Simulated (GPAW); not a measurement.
# Collinear magnetic orders of CaMnBi2 with GPAW, part 2 of 2

Wanted: the moments of CaMnBi2 and the energy of each order that was tried.

GPAW 26.7.0; PBE; plane waves with GPAW's PAW setups, scalar-relativistic.

So far. Step 2 (Run 1 (ferro ++)): After 18 cycles the largest moment stands at 3.75 μB.

### Step 3. Start 2: antiferro +-

Another pattern of signs weighs the neighbour shells otherwise.

Input file order2.py:

```python
import json
import numpy as np
from ase import Atoms
from ase.parallel import paropen, parprint
from gpaw import GPAW

atoms = Atoms(['Ca', 'Ca', 'Mn', 'Mn', 'Bi', 'Bi', 'Bi', 'Bi'],
    cell=[[4.5, 0.0, 0.0],
         [0.0, 4.5, 0.0],
         [0.0, 0.0, 11.08]],
    scaled_positions=[[0.0, 0.5, 0.724],
         [0.5, 0.0, 0.276],
         [0.0, 0.0, 0.0],
         [0.5, 0.5, 0.0],
         [0.0, 0.0, 0.5],
         [0.5, 0.5, 0.5],
         [0.0, 0.5, 0.1615],
         [0.5, 0.0, 0.8385]],
    pbc=True,
    magmoms=[0.0, 0.0, 3.5, -3.5, 0.0, 0.0, 0.0, 0.0])
atoms.calc = GPAW(mode={'name': 'pw', 'ecut': 550},
    xc='PBE',
    kpts={'size': (8, 8, 4), 'gamma': True},
    occupations={'name': 'fermi-dirac', 'width': 0.05},
    convergence={'density': 1e-05, 'energy': 1e-05},
    maxiter=200,
    symmetry={'tolerance': 1e-4},
    txt='order2.txt')
e = atoms.get_potential_energy(force_consistent=True)
res = {'free_energy': e, 'energy_sigma0': atoms.get_potential_energy(), 'fermi_energy': atoms.calc.get_fermi_level()}
res['moments'] = atoms.get_magnetic_moments().tolist()
res['total'] = atoms.get_magnetic_moment()
parprint('site moments (muB):', np.round(res['moments'], 3))
parprint(f"total moment: {res['total']:.3f} muB")
parprint(f'free energy: {e:.6f} eV')
atoms.calc.write('order2.gpw')
with paropen('results.json', 'w') as f:
    json.dump(res, f)
```

Started as:

```console
$ OMP_NUM_THREADS=1 mpirun -n 4 gpaw python order2.py > order2.log
```

What it wrote:

```text
site moments (muB): [-0.    -0.     3.771 -3.771 -0.006  0.006  0.     0.   ]
total moment: -0.000 muB
free energy: -44.443064 eV

--- order2.txt ---
Input parameters:
  mode=PW(ecut=550),
  convergence={'density': 1e-05, 'energy': 1e-05},
  kpts=MonkhorstPack(size=(8, 8, 4), gamma=True),
  maxiter=200,
  occupations=Occupations(name='fermi-dirac', width=0.05),
  symmetry=Symmetry(tolerance=0.0001),
  xc=XC(name='PBE')

Diagonalizing LCAO Hamiltonian
Converting LCAO to pw mode
    .----------.
   /|          |
  / |          |
 *  |          |
 |  |          |
 | Ca  Bi      |
 |  |          |
 |  |          |
 |  |          |
 |  |   Bi     |
 Bi |          |
 |  |          |
 |  |          |
 | Bi  Ca      |
 |  .----------.
 | /    Mn    /
 |/          /
 Mn---------*

Atoms  # Å, Bohr magnetons
|   | symbol |        x |        y |        z |    initial magnetic moments |
|---|--------|----------|----------|----------|-----------------------------|
| 0 |     Ca | 0.000000 | 2.250000 | 8.021920 | ( 0.0000,  0.0000,  0.0000) |
| 1 |     Ca | 2.250000 | 0.000000 | 3.058080 | ( 0.0000,  0.0000,  0.0000) |
| 2 |     Mn | 0.000000 | 0.000000 | 0.000000 | ( 0.0000,  0.0000,  3.5000) |
| 3 |     Mn | 2.250000 | 2.250000 | 0.000000 | ( 0.0000,  0.0000, -3.5000) |
| 4 |     Bi | 0.000000 | 0.000000 | 5.540000 | ( 0.0000,  0.0000,  0.0000) |
| 5 |     Bi | 2.250000 | 2.250000 | 5.540000 | ( 0.0000,  0.0000,  0.0000) |
| 6 |     Bi | 0.000000 | 2.250000 | 1.789420 | ( 0.0000,  0.0000,  0.0000) |
| 7 |     Bi | 2.250000 | 0.000000 | 9.290580 | ( 0.0000,  0.0000,  0.0000) |

Unit cell  # Å
| periodic |        x |        y |         z |   lengths |    angles |
|----------|----------|----------|-----------|-----------|-----------|
|      yes | 4.500000 | 0.000000 |  0.000000 |  4.500000 | 90.000000 |
|      yes | 0.000000 | 4.500000 |  0.000000 |  4.500000 | 90.000000 |
|      yes | 0.000000 | 0.000000 | 11.080000 | 11.080000 | 90.000000 |

Number of symmetries: 8

BZ-sampling:
  Number of BZ points: 256
  Number of IBZ points: 45

  Monkhorst-Pack size: [8, 8, 4]
  Monkhorst-Pack shift: [0.0625, 0.0625, 0.125]

Plane wave coefficients: 6611
Cutoff: 550.0 eV

Spin-components: 2 (collinear spins)
Bands:           70
Projectors:      46
Spin-degeneracy: 1
Datatype:        complex128

Parallelization:
  kpt:    4
  domain: 1
  band:   1

Density:
  Valence electrons: 110.0
  Components: 2
  Grid points: [25 25 60]
  Charge: 0.0  # |e|

Potential:
  Grid points: [25 25 60]

[... setups left out ...]
Reference energy: -2439443.446420  # eV

eigensolver:
  PPCG
  Converge bands: occupied
  niter=2

density mixing:
  MSR1-Mixer
  Pratt-step length: 0.05
  Maximum mixing coefficient: 0.75
  Old densities: 10
  SVD Regularization: 0.005
  Good broyden scale: 1.0
  Trust region scale: 1.0
  Backstep threshold: 4.0
  History deletion threshold: 6.0
  Fourier metric: weight=20.0, sigma=0.015

occupation numbers:
  Fermi-Dirac:
    width: 0.0500  # eV

poisson solver:
  ecut: 4400.0  # eV

xc functional:
  name: PBE with 2 nearest neighbor stencil

convergence criteria:
- Maximum integral of absolute [dens]ity change: 1e-05 electrons / valence electron
- Maximum [total energy] change in last 3 cyles: 1e-05 eV / valence electron
- Maximum integral of absolute [eigenst]ate change: 4e-08 eV^2 / valence electron
maximum number of iterations: 200

SCF iterations
|iter     |      energy | eigst |  dens |  magmom |
|---------|-------------|-------|-------|---------|
|iter:   1|  -44.728778 | +0.24 |       |  -0.0000|
|iter:   2|  -44.079044 | -0.73 | -1.24 |  +0.0000|
|iter:   3|  -44.131899 | -1.52 | -1.43 |  -0.0000|
|iter:   4|  -44.173621 | -2.07 | -1.46 |  -0.0000|
|iter:   5|  -44.307376 | -2.31 | -1.53 |  -0.0000|
|iter:   6|  -44.391803 | -2.47 | -1.69 |  -0.0000|
|iter:   7|  -44.468626 | -2.41 | -1.90 |  -0.0000|
|iter:   8|  -44.441380 | -2.97 | -2.00 |  -0.0000|
|iter:   9|  -44.438998 | -3.31 | -2.23 |  -0.0001|
|iter:  10|  -44.441577 | -3.39 | -2.47 |  +0.0008|
|iter:  11|  -44.437458 | -3.78 | -2.61 |  -0.0001|
|iter:  12|  -44.436584 | -4.13 | -2.83 |  +0.0000|
|iter:  13|  -44.436605c| -4.98 | -3.31 |  +0.0000|
|iter:  14|  -44.436620c| -5.77 | -3.76 |  -0.0000|
|iter:  15|  -44.436621c| -6.65 | -4.28 |  -0.0000|
|iter:  16|  -44.436622c| -7.48c| -4.84 |  -0.0000|
|iter:  17|  -44.436622c| -7.90c| -5.21c|  -0.0000|

Converged in 17 steps
Energy contributions relative to reference atoms: (reference = -2439443.446420)

Energy contributions:
  Kinetic:          74.459326
  Coulomb:         -59.499610
  Zero:             -6.628642
  External:          0.000000
  Xc:              -52.761252
  Entropy:          -0.012886
  Spinorbit:         0.000000
  ----------------------------
  Free energy:     -44.443064
  Extrapolated:    -44.436622

dipole moment: (-59.781918, -59.781918, -49.152793)  # |e|*Ang

Total magnetic moment: (0.000000, 0.000000, -0.000003)

Local magnetic moments
|        x |        y |         z |
|----------|----------|-----------|
| 0.000000 | 0.000000 | -0.000002 |  # Ca   0
| 0.000000 | 0.000000 | -0.000002 |  # Ca   1
| 0.000000 | 0.000000 |  3.771089 |  # Mn   2
| 0.000000 | 0.000000 | -3.771092 |  # Mn   3
| 0.000000 | 0.000000 | -0.005876 |  # Bi   4
| 0.000000 | 0.000000 |  0.005876 |  # Bi   5
| 0.000000 | 0.000000 |  0.000003 |  # Bi   6
| 0.000000 | 0.000000 |  0.000003 |  # Bi   7

Fermi level: 6.299
Eigenvalues  # (at kpt = [0.000, 0.000, 0.000])
| band index |      eig [eV] | occ [0-1] |      eig [eV] | occ [0-1] |
|------------|---------------|-----------|---------------|-----------|
|          0 |       -75.055 |     1.000 |       -75.055 |     1.000 |
|        ... |               |           |               |           |
|         46 |         3.639 |     1.000 |         3.639 |     1.000 |
|         47 |         3.639 |     1.000 |         3.639 |     1.000 |
|         48 |         3.843 |     1.000 |         3.843 |     1.000 |
|         49 |         4.832 |     1.000 |         4.832 |     1.000 |
|         50 |         4.832 |     1.000 |         4.832 |     1.000 |
|         51 |         5.992 |     0.998 |         5.992 |     0.998 |
|         52 |         5.992 |     0.998 |         5.992 |     0.998 |
|         53 |         6.139 |     0.961 |         6.139 |     0.961 |
|         54 |         6.319 |     0.401 |         6.319 |     0.401 |
|         55 |         6.768 |     0.000 |         6.768 |     0.000 |
|         56 |         6.821 |     0.000 |         6.821 |     0.000 |
|         57 |         7.439 |     0.000 |         7.439 |     0.000 |
|         58 |         7.451 |     0.000 |         7.451 |     0.000 |
|         59 |         8.358 |     0.000 |         8.358 |     0.000 |
|         60 |         8.373 |     0.000 |         8.373 |     0.000 |
|         61 |         8.373 |     0.000 |         8.373 |     0.000 |
|        ... |               |           |               |           |
|         69 |        11.372 |     0.000 |        11.370 |     0.000 |

No gap
No difference between direct/indirect transitions
```

Spin moment in the augmentation sphere by atom:

```
atom  spin moment in the augmentation sphere (μB)
 Ca1                                         0.00
 Ca2                                         0.00
 Mn3                                         3.77
 Mn4                                        -3.77
 Bi5                                        -0.01
 Bi6                                         0.01
 Bi7                                         0.00
 Bi8                                         0.00
```

This step gave:

```yaml
magnetization: 0 μB
final_state: antiferromagnetic
```

It lies 273 meV a seeded atom under the first start, and its largest moment is 3.77 μB against 3.75 μB.

### Step 4. Order 3, typed as no spin polarisation

This run holds no moments, which gives a state to set the others against.

nospin.py is the script of step 3 with these lines changed:

```diff
@@ -18,4 +18,3 @@
          [0.5, 0.0, 0.8385]],
-    pbc=True,
-    magmoms=[0.0, 0.0, 3.5, -3.5, 0.0, 0.0, 0.0, 0.0])
+    pbc=True)
 atoms.calc = GPAW(mode={'name': 'pw', 'ecut': 550},
@@ -27,11 +26,7 @@
     symmetry={'tolerance': 1e-4},
-    txt='order2.txt')
+    txt='nospin.txt')
 e = atoms.get_potential_energy(force_consistent=True)
 res = {'free_energy': e, 'energy_sigma0': atoms.get_potential_energy(), 'fermi_energy': atoms.calc.get_fermi_level()}
-res['moments'] = atoms.get_magnetic_moments().tolist()
-res['total'] = atoms.get_magnetic_moment()
-parprint('site moments (muB):', np.round(res['moments'], 3))
-parprint(f"total moment: {res['total']:.3f} muB")
 parprint(f'free energy: {e:.6f} eV')
-atoms.calc.write('order2.gpw')
+atoms.calc.write('nospin.gpw')
 with paropen('results.json', 'w') as f:
```

Started as:

```console
$ OMP_NUM_THREADS=1 mpirun -n 4 gpaw python nospin.py > nospin.log
```

What it wrote:

```text
free energy: -41.451628 eV

--- nospin.txt ---
Input parameters:
  mode=PW(ecut=550),
  convergence={'density': 1e-05, 'energy': 1e-05},
  kpts=MonkhorstPack(size=(8, 8, 4), gamma=True),
  maxiter=200,
  occupations=Occupations(name='fermi-dirac', width=0.05),
  symmetry=Symmetry(tolerance=0.0001),
  xc=XC(name='PBE')

Diagonalizing LCAO Hamiltonian
Converting LCAO to pw mode
    .----------.
   /|          |
[...]
|        ... |               |           |
|         45 |         4.293 |     2.000 |
|         46 |         4.384 |     2.000 |
|         47 |         4.906 |     2.000 |
|         48 |         4.906 |     2.000 |
[...]
|         58 |         7.457 |     0.000 |
|         59 |         7.911 |     0.000 |
|         60 |         7.911 |     0.000 |
|        ... |               |           |
|         69 |        11.047 |     0.000 |

No gap
No difference between direct/indirect transitions

[key lines of the parts left out:]
Free energy:     -41.451628
Converged in 19 steps
dipole moment: (-59.780547, -59.780547, -49.287842)  # |e|*Ang
Fermi level: 6.154
```

Numbers from this step:

* final state: non-magnetic (no spin polarisation)

It lies 1223 meV a seeded atom over the first start.

### Step 5. The states side by side

These are free energies at a smearing of 0.05 eV, so its entropy term is in the differences. They are divided by the number of seeded atoms, so that cells of unlike size compare.

Orders:

```
               start        final state  typed order kept  energy over the lowest (meV a seeded atom)  largest site moment (μB)  net moment (μB a primitive cell)  mesh matched
            ferro ++      ferromagnetic               yes                                       272.5                     3.754                             8.065           yes
        antiferro +-  antiferromagnetic               yes                                           0                     3.771                                 0           yes
no spin polarisation       non-magnetic                 -                                        1496                         0                                 0           yes
```

### Step 6. Results

```
lowest state found                 : antiferromagnetic (typed antiferro +-)
largest site moment                : 3.77 μB
next state                         : ferromagnetic, 273 meV a seeded atom higher
energy gained by spin polarisation : 1496 meV a seeded atom
```

In words: The lowest state found is antiferromagnetic, reached from the start antiferro +-, with moments up to 3.77 μB. The next state costs 273 meV a seeded atom. Forming the largest moments gains far more than ordering them, so they should outlast the ordering temperature. Only 3 starts are shown; other collinear patterns, canted and longer-period orders are not.

[Logs and program files are shortened in this print: banners, set-up blocks, solver, clock and traceback lines can be left out without a mark of their own.]

[Logs are printed without paths, hosts, clocks, repeated set-up lines and the standing remarks that a program may print on its own settings, such as how far it seeks lower states.]

[Hosts, paths, dates, database ids (printed as entryN), source tags and the programs' standing remarks are cut or masked in the printed files.]

[Where a cell is said to come from a database of computed structures, the database is the Materials Project.]
